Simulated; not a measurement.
An input for the program (GaSe (layers cut from the bulk crystal)):

```yaml
crystal:
  lattice:
    - [3.7091203501, 0.0, 0.0]
    - [-1.8545601751, 3.2121924489, 0.0]
    - [0.0, 0.0, 48.3]
  atoms:
    - { symbol: Se, position: [0.0, 0.0, 0.3702524562] }
    - { symbol: Ga, position: [0.3333333333, 0.6666666667, 0.3946932496] }
    - { symbol: Ga, position: [0.3333333333, 0.6666666667, 0.4446893656] }
    - { symbol: Se, position: [0.0, 0.0, 0.4690840314] }
    - { symbol: Se, position: [0.3333333333, 0.6666666667, 0.5309082546] }
    - { symbol: Ga, position: [0.0, 0.0, 0.5553052514] }
    - { symbol: Ga, position: [0.0, 0.0, 0.6053024117] }
    - { symbol: Se, position: [0.3333333333, 0.6666666667, 0.6297475438] }
  periodic: [true, true, false]
kpoints:
  mp_grid: { grid: [6, 6, 1] }
hamiltonian:
  xc: pbesol
  pseudopotentials: { kind: paw, paw: { folder: soft_1 }, xc_functional: pbe }
scf:
  occupations: { method: fixed }
  convergence: { dr2_threshold: 1.0e-10 }
gw:
  n_empty_bands: 765
  ecut_chi: 70.0
  qp_bands: [v2, c2]
  qp_kpoints: band_edges
  screening: { model: contour_deformation }
```

```sh
dft run input.yaml --threads 3 --pin off --max-ram 92160MiB --backend cuda --events-out ev --progress --plain --runs-dir out --devices 1 --max-vram 13GiB
```

Question: Estimate wall time and host memory on 1 × NVIDIA H100 80GB HBM3 (shared by 6 runs) with 3 threads of AMD EPYC 7R13 (Zen 3), shared host.

It took 70 s; on shared hardware allow 35 s to 2.3 min. Peak host memory was 3.1 GiB. The sizes that set the cost: 11309 plane waves a state, 7 irreducible k points, 823 bands summed, 827 plane waves in the screening and 15 SCF cycles.

The screening grows as filled bands × empty bands × pairs of k points, times the square of the screening basis for the matrix.

[Paths, hosts, dates, memory and timing lines, banners, echoed tables and standing remarks are left out of the program output.]

[Logs are printed without paths, hosts, clocks, repeated set-up lines and the standing remarks that a program may print on its own settings, such as how far it seeks lower states.]

[Runs of the session that timed out or met a known fault of the program may be left out.]

[Cells called generated may have been cut or substituted from an entry of the Crystallography Open Database or the Materials Project.]

[Hosts, paths, dates, database ids (printed as entryN), source tags and the programs' standing remarks are cut or masked in the printed files.]
